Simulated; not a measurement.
Consider ZrBrN (layers cut from the bulk crystal).

The cell holds 6 atoms: 2 Br, 2 Zr and 2 N. Cell: a = 3.635 Å, b = 3.635 Å, c = 36.300 Å, α = 90.0°, β = 90.0°, γ = 120.0°. It derives from ZrBrN. Vacuum lies along c.

```xyz
6
Lattice="3.6349 0.0000 0.0000 -1.8174 3.1479 0.0000 0.0000 0.0000 36.3000" Properties=species:S:1:pos:R:3
Br    1.4956    1.2351   14.8665
Zr    3.3130    0.1858   16.8506
N    -0.3219    2.2844   17.2831
N     3.3130    0.1858   19.0169
Zr   -0.3219    2.2844   19.4494
Br    1.4956    1.2351   21.4335
```

The structure was relaxed with PBE-D3(BJ). At the settings of the band run the largest force is still 0.12 eV/Å. The runs that relaxed it are not among those shown. PAW set soft_2, made with PBE.

Gaps computed with an electronic-structure code without a self-energy: PBE 1.66 eV, PBE+SOC 1.64 eV and HSE06 2.58 eV.

**Question.** What gap should G0W0 on PBE give (6×6×1 mesh, 284 empty bands, screening to 45 eV, default PAW files)?

About 2.86 eV: on its mesh the run moves the gap from 1.69 eV by +1.20 eV, and the mesh misses the edges by 0.03 eV. Among the scalar-relativistic levels given, HSE06 is nearest (−0.28 eV). Bands and cutoff are finite, so the gap is not at the basis limit. The miss can reach some tenths of an eV and take either sign; the mesh is an error of its own. The mesh in the plane is coarse for a sheet; gap and any exciton binding can still move on denser ones. The many-body steps are scalar-relativistic: spin-orbit coupling is not in them.

Wall times in the study that this comes from, which may hold more runs than are used here (ZrBrN, 6 atoms, k-mesh 6×6×1, cutoff 420 eV), all on 4 threads of Arm Neoverse V1, shared host:

| run | level | empty bands | screening cutoff | frequencies | wall time |
| --- | --- | --- | --- | --- | --- |
| SCF and bands | PBE | – | – | – | 5.1 s |
| G0W0 | PBE | 284 | 45 eV | contour deformation | 92 s |
| SCF and bands | HSE06 | – | – | – | 2.2 min |
| SCF and bands | PBE, spin-orbit | – | – | – | 23 s |

[Paths, hosts, dates, memory and timing lines, banners, echoed tables and standing remarks are left out of the program output.]

[Logs are printed without paths, hosts, clocks, repeated set-up lines and the standing remarks that a program may print on its own settings, such as how far it seeks lower states.]

[Runs of the session that timed out or met a known fault of the program may be left out.]

[Cells called generated may have been cut or substituted from an entry of the Crystallography Open Database or the Materials Project.]

[Hosts, paths, dates, database ids (printed as entryN), source tags and the programs' standing remarks are cut or masked in the printed files.]
